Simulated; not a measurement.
# The substitutional impurity C_Ga in GaN (F-43m) at charge −1, part 2 of 2

Aim: the structure, spin and electronic states of C_Ga in GaN (F-43m) with charge −1. The model is a cell of 54 host atoms with 1 Ga taken out and 1 C put in.

Plane-wave PAW DFT, r2SCAN; relaxation and single points of a defect supercell at fixed charge in a uniform background.

So far. Step 2 (Geometry, r2SCAN): Among the atoms that came to bonding distance: N18–C35 1.26 Å (from 1.95).

## (3) Single point on the relaxed structure

Level of this step: plane-wave PAW DFT, r2SCAN; single point of a charged defect supercell on the structure relaxed with r2SCAN; PAW set soft_1.

This run also reports how far each state near the gap is spread.

qm1.point/input.yaml

```yaml
crystal:
  checkpoint: "../qm1.relax.run"
  host: checkpoint
total_charge: -1
basis:
  ecutwfc: 500
  xc_grid: 2
hamiltonian:
  xc: r2scan
  pseudopotentials: { kind: paw, paw: { folder: soft_1 } }
kpoints:
  mp_grid: { grid: [2, 2, 2], shift: [0.5, 0.5, 0.5] }
scf:
  occupations: { method: fixed }
  max_iter: 60
output:
  forces: true
  eigenvalues: true
  charged_corrections:
    epsilon: 6.0
    static_epsilon: 10.56
    defect_position: [0.333333, 0.666667, 0.666667]
  eigenstates: { localisation: true }
  populations: true
  band_densities: [{ bands: [v1, v1] }, { bands: [c1, c1] }]
  write_density: true
  write_potential: true
  volumetric_format: npy
  elf: true
checkpoint:
  read: "../qm1.relax.run"
  write: "../qm1.point.run"
  compress: false
  write_wavefunctions: false
  write_every: 100000
```

On the command line:

```
dft run input.yaml --threads 4 --pin off --max-ram 7536MiB --backend cpu --events-out ev --progress --plain --runs-dir out
```

Numbers of over 12 decimals in the logs are rounded to 6 here.

The log of the run:

```text
[...]
crystal.checkpoint: the structure is that of <dir>, a `relax` run, at its step 13: its result, under r2scan at a charge of -1 e; 54 atoms read, 0 with a starting moment; crystal.structure_sha256 for this input is
[...]
Crystal: 54 atoms, lattice volume = 614.353 Å³
Basis set: ecut = 500 eV, 15593 PW (Γ), exchange–correlation on 144×144×144 points (8 copies of the dense FFT grid, shifted against one another)
Bands: 293, of which v1, the nominal top of the filled ones, is band 239 counted from 1 (238 counted from 0)
Symmetry: 1 space group operations
[...]
k-points: 4 of 8 (time reversal used)
[...]
Stability of the state it starts from, as read at its close in the unpolarized treatment: not read negative (Ritz values of 1 − χ₀K, real part plus size of imaginary part, from 1.0 to 2.2, by its mixing steps under no symmetry)
[...]
SCF iter   1: F=—  HF=-109204.402974 eV  |F-HF|=—  |Δ(HF+E_count)|=         —  Δρ=1.17e-6  dr2=7.11e-9  dr2_τ=9.30e-10  ethr=4.70e-12  ⟨swp⟩=3.0  Hψ=2882  notcnv=0
[...]
SCF iter   2: F=-109204.402974 eV  HF=-109204.402974 eV  |F-HF|=2.65e-9  |Δ(HF+E_count)|=   4.16e-9  Δρ=7.76e-7  dr2=3.23e-9  dr2_τ=8.55e-11  ethr=1.49e-12  ⟨swp⟩=6.0  Hψ=5868  notcnv=0
SCF 1 converged in 2 iterations: F = -109204.402974 eV  dr2 = 3.23e-9
[...]
SCF converged after 2 iterations
Free energy (F): -109204.402974 eV
[...]
Internal energy: -109204.402974 eV  (E = F + TS)
E sigma→0 (E₀):  -109204.402974 eV
Fermi energy:    11.001164 eV
[...]
--- Forces (eV/Å), atoms counted from 1 ---
  atom   1  Ga     0.00073025     0.00080432    -0.00025724
  atom   2  N     -0.00054229     0.00047884     0.00010810
  [... 15 atoms left out ...]
  atom  18  N     -0.01634876     0.01139114     0.01520381
  [... 2 atoms left out ...]
  atom  21  Ga     0.00119890    -0.00161471     0.00176280
  [... 1 atom left out ...]
  atom  23  Ga     0.00418125    -0.00383237     0.00324190
  [... 6 atoms left out ...]
  atom  30  N      0.00420620    -0.00519971     0.00126516
  [... 3 atoms left out ...]
  atom  34  N      0.00561993     0.00068813    -0.00339884
  atom  35  C      0.01957569    -0.01411213    -0.01815225
  atom  36  N     -0.00216141    -0.00526962    -0.00576001
  [... 10 atoms left out ...]
  atom  47  Ga    -0.00337867     0.00299105     0.00260133
  [... 3 atoms left out ...]
  atom  51  Ga    -0.00459692     0.00183491     0.00418206
  [... 1 atom left out ...]
  atom  53  Ga    -0.00333688     0.00299388     0.00287720
  [... 1 atom left out ...]
  max |Σ_I F_I| component: 6.13e-3 eV/Å
--- Charged-cell corrections in eV (Makov–Payne, q = -1.000 e, ε = 6.000 of the electrons, 10.560 with the ions) ---
[...]
E_corr1          = +0.407697  (monopole, q²α_M/2εL)
  F Makov-Payne    = n/a  (the rows are of the electrons' constant alone; dft place-levels tells what screens the charge)
[...]
--- Band table (eV) ---
[...]
[... further k-points left out ...]
--- Löwdin populations: 54 sites ---
  site symbol       q [e]
     0     Ga     12.1735
     1      N      5.8137
  [... 15 atoms left out ...]
    17      N      5.4507
  [... 2 atoms left out ...]
    20     Ga     12.1781
  [... 1 atom left out ...]
    22     Ga     12.1783
  [... 6 atoms left out ...]
    29      N      5.8077
  [... 3 atoms left out ...]
    33      N      5.8079
    34      C      3.8716
    35      N      5.8046
  [... 10 atoms left out ...]
    46     Ga     12.1779
  [... 3 atoms left out ...]
    50     Ga     12.1779
  [... 1 atom left out ...]
    52     Ga     12.1774
  [... 1 atom left out ...]
  spilling = 0.001885 (of n_electrons = 478.000000)
--- Band densities, each state counted as filled ---
  window                                       electrons  max residual (eV)  cut levels
  bands: [v1, v1]                               2.000000             2.6e-9           0
  bands: [c1, c1]                               2.000000             2.1e-5           0
```

Run time: 56 s. Hardware: 4 threads of Arm Neoverse V1, shared host; peak memory 4.2 GiB; 3.7 min of CPU time.

States next to the filling edge at the first k-point, on the run's own zero (eigenstates.tsv). The participation number counts the atoms that a state is spread over, of 54; bands count from 0.

| spin | band | energy (eV) | occupation | participation | largest share on | share |
| --- | --- | --- | --- | --- | --- | --- |
| both | 233 | 8.650 | 2.00 | 26.4 | N30 | 0.07 |
| both | 234 | 8.946 | 2.00 | 24.2 | N36 | 0.08 |
| both | 235 | 9.006 | 2.00 | 32.1 | N36 | 0.06 |
| both | 236 | 9.422 | 2.00 | 6.3 | N36 | 0.35 |
| both | 237 | 9.930 | 2.00 | 5.7 | N30 | 0.28 |
| both | 238 | 10.763 | 2.00 | 7.2 | C35 | 0.22 |
| both | 239 | 12.138 | 0.00 | 51.5 | N10 | 0.03 |
| both | 240 | 12.702 | 0.00 | 5.0 | C35 | 0.42 |
| both | 241 | 12.820 | 0.00 | 5.0 | C35 | 0.42 |
| both | 242 | 13.705 | 0.00 | 46.8 | Ga17 | 0.04 |
| both | 243 | 13.860 | 0.00 | 47.8 | Ga9 | 0.03 |

Under r2SCAN at the first k-point of a 2×2×2 shifted mesh, the highest filled state is spread over 7 of 54 atoms, and the lowest empty one, 1.38 eV above it, is spread over 51 of 54 atoms.

Valence electrons by atom (Löwdin), nearest atoms first, with the excess over far atoms of the same element, which can also hold differences between inequivalent host sites (the log counts sites from 0):

| atom | distance from the centre (Å) | electrons | excess |
| --- | --- | --- | --- |
| C35 | 0.68 | 3.872 | - |
| N18 | 1.95 | 5.451 | -0.367 |
| N36 | 2.11 | 5.805 | -0.013 |
| N34 | 2.13 | 5.808 | -0.010 |
| N30 | 2.14 | 5.808 | -0.010 |
| Ga53 | 3.13 | 12.177 | 0.002 |
| Ga51 | 3.13 | 12.178 | 0.002 |
| Ga47 | 3.14 | 12.178 | 0.002 |

Smooth density of the highest filled band in the ac plane at fractional y = 0.667, through the centre, with atoms of Ga and C within 0.45 Å of it.

Ten steps, logarithmic in the rise over the least value, from '0' (0.00 Å⁻³) to '9' (0.59 Å⁻³), each cell a mean:
```
000000001210000000000000010
000000000000110000000000001
000000000100121100000000000
000001110232122110000000000
001211431144312210011000000
001331575225521111001100000
000111698522441001100100000
000002699741232012310000000
000002478741011101210000000
000001245531001100000000000
000000011101111000000000000
000000000134321100000000000
000000000245542100000000000
000000000124431000000000000
000000001101000012000000000
000000001210122112310000000
000000000210122211210000000
000000000000011211010000000
000000000000000110000000000
000000000001100000001100000
000000000001110000011100000
000000000001100000000000000
000000001001110000000000000
000000001210000000000000000
```
Columns run along a (9.5 Å), rows up along c (9.5 Å). Atoms in or near the plane, at fractional coordinates: Ga at (0.00, 0.02), Ga at (0.00, 0.33), Ga at (0.00, 0.66), Ga at (0.34, 0.99), Ga at (0.34, 0.33), C at (0.25, 0.70), Ga at (0.67, 0.00), Ga at (0.66, 0.34), Ga at (0.66, 0.67).

Smooth density of the lowest empty band in the ac plane at fractional y = 0.667, through the centre, with atoms of Ga and C within 0.45 Å of it.

Ten steps, logarithmic in the rise over the least value, from '0' (0.00 Å⁻³) to '9' (0.29 Å⁻³), each cell a mean:
```
222111111111111121111122333
443112221111122222211222334
443123322111122222211122334
443135542122122222111112334
444246764223212222212221344
554247997313321222211221234
443148997521221111111121133
033147996421111111111111121
133136897421111111121111122
222124566421111111111111122
111112344311111111111111111
111112232211111111111111111
111111222122321111111111111
111211111112321111111211111
111111111111211111111111111
011111112211111112211111111
012222221111122221111111111
112222221111122222111111222
111222221111112222211112221
111122221111111222211111211
111111221111111122211221111
111111111111111112111221111
211111111111111111111111122
121111111211111111011111232
```
Columns run along a (9.5 Å), rows up along c (9.5 Å). Atoms in or near the plane, at fractional coordinates: Ga at (0.00, 0.02), Ga at (0.00, 0.33), Ga at (0.00, 0.66), Ga at (0.34, 0.99), Ga at (0.34, 0.33), C at (0.25, 0.70), Ga at (0.67, 0.00), Ga at (0.66, 0.34), Ga at (0.66, 0.67).

Valence density in the ac plane at fractional y = 0.667, through the centre, with atoms of Ga and C within 0.45 Å of it. It is the smooth field of the valence electrons, not physical close to the nuclei.

Ten steps, logarithmic in the rise over the least value, from '0' (0 e/Å³) to '9' (37 e/Å³), each cell a mean:
```
762100026984100026873100014
221000001443100001342100001
111100000122100000111100000
112110000112210000112110000
122221100012221100122221000
112333221001222122112322111
311223333100111256521222245
851112233200001259952111259
972000122210000026862100137
542100001100000002332100012
121100000000000000111100000
122110000011000000122110000
122221000112211000122221000
112321112112221122112322122
522222246532222257522222246
962111148972111259962111148
873100015874100126863100026
342100001342100001332100001
111100000111100000111100000
122110000122110000112110000
122221000122221000122221111
222321111122322122112322233
632222236522222246522222258
962111148962111149962111149
```
Columns run along a (9.5 Å), rows up along c (9.5 Å). Atoms in or near the plane, at fractional coordinates: Ga at (0.00, 0.02), Ga at (0.00, 0.33), Ga at (0.00, 0.66), Ga at (0.34, 0.99), Ga at (0.34, 0.33), C at (0.25, 0.70), Ga at (0.67, 0.00), Ga at (0.66, 0.34), Ga at (0.66, 0.67).

From the caveats of place-levels on the r2SCAN run of this state at a 2×2×2 shifted mesh, each cut to its opening words:

- charge −1: its alignment with the host at atomic sites is doubtful: the mean over the far sites moves by +0.2298 eV from their farther parts to their nearer, more than [...]

## (4) Outcome

```
charge                                                                 : −1
total moment                                                           : none, the run has no spin polarisation
energy gained in the first finished relaxation of this state as set up : 2.15 eV, from the randomly displaced start
largest displacement from the ideal sites                              : 0.69 Å
neighbours of C35                                                      : N 1.26, N 2.44, N 2.44, N 2.44, Ga 2.75, Ga 2.76, Ga 2.76 Å
move of C35 off its site                                               : 0.69 Å
highest filled state at the first k-point                              : spread over 7 of 54 atoms
lowest empty state at the first k-point                                : 1.38 eV above it, spread over 51 of 54 atoms
```

What this shows: At charge −1 the cell relaxes by 2.15 eV from its start (a figure that depends in part on that start) in its first finished relaxation; after the last one (r2SCAN) atoms stand up to 0.69 Å from the ideal sites; at the first k-point the highest filled state is spread over 7 of 54 atoms and the lowest empty one lies 1.38 eV above it. place-levels (r2SCAN) holds charge −1 at 0 μB, and puts (0/−1) at 3.97 eV (with band filling) above the valence top, with a gap of 2.17 eV. The energy fell by 2.148 eV from the randomly displaced start; against the sites as typed, C35 ends farthest off, by 0.69 Å, once the mean shift is taken out. C35 ends 0.68 Å from where it was put, so the defect's name tells the start alone. Against a neutral run at the same places, place-levels reads the difference in charge as narrow (0.99 Å where it is widest against the cell, wide from 1.35 Å); the carrier so read can be that of either run. What this leaves open: r2SCAN makes the gap too small and tends to spread out bound carriers.

[Logs are printed without paths, hosts, clocks, repeated set-up lines and the standing remarks that a program may print on its own settings, such as how far it seeks lower states.]

[Hosts, paths, dates, database ids (printed as entryN), source tags and the programs' standing remarks are cut or masked in the printed files.]

[A defect's name tells the site on which it was built; relaxed atoms can leave that site.]

[For some hosts the program warned that the k-mesh of the response run may be too coarse for force constants and the static dielectric constant; such warnings are not shown here.]
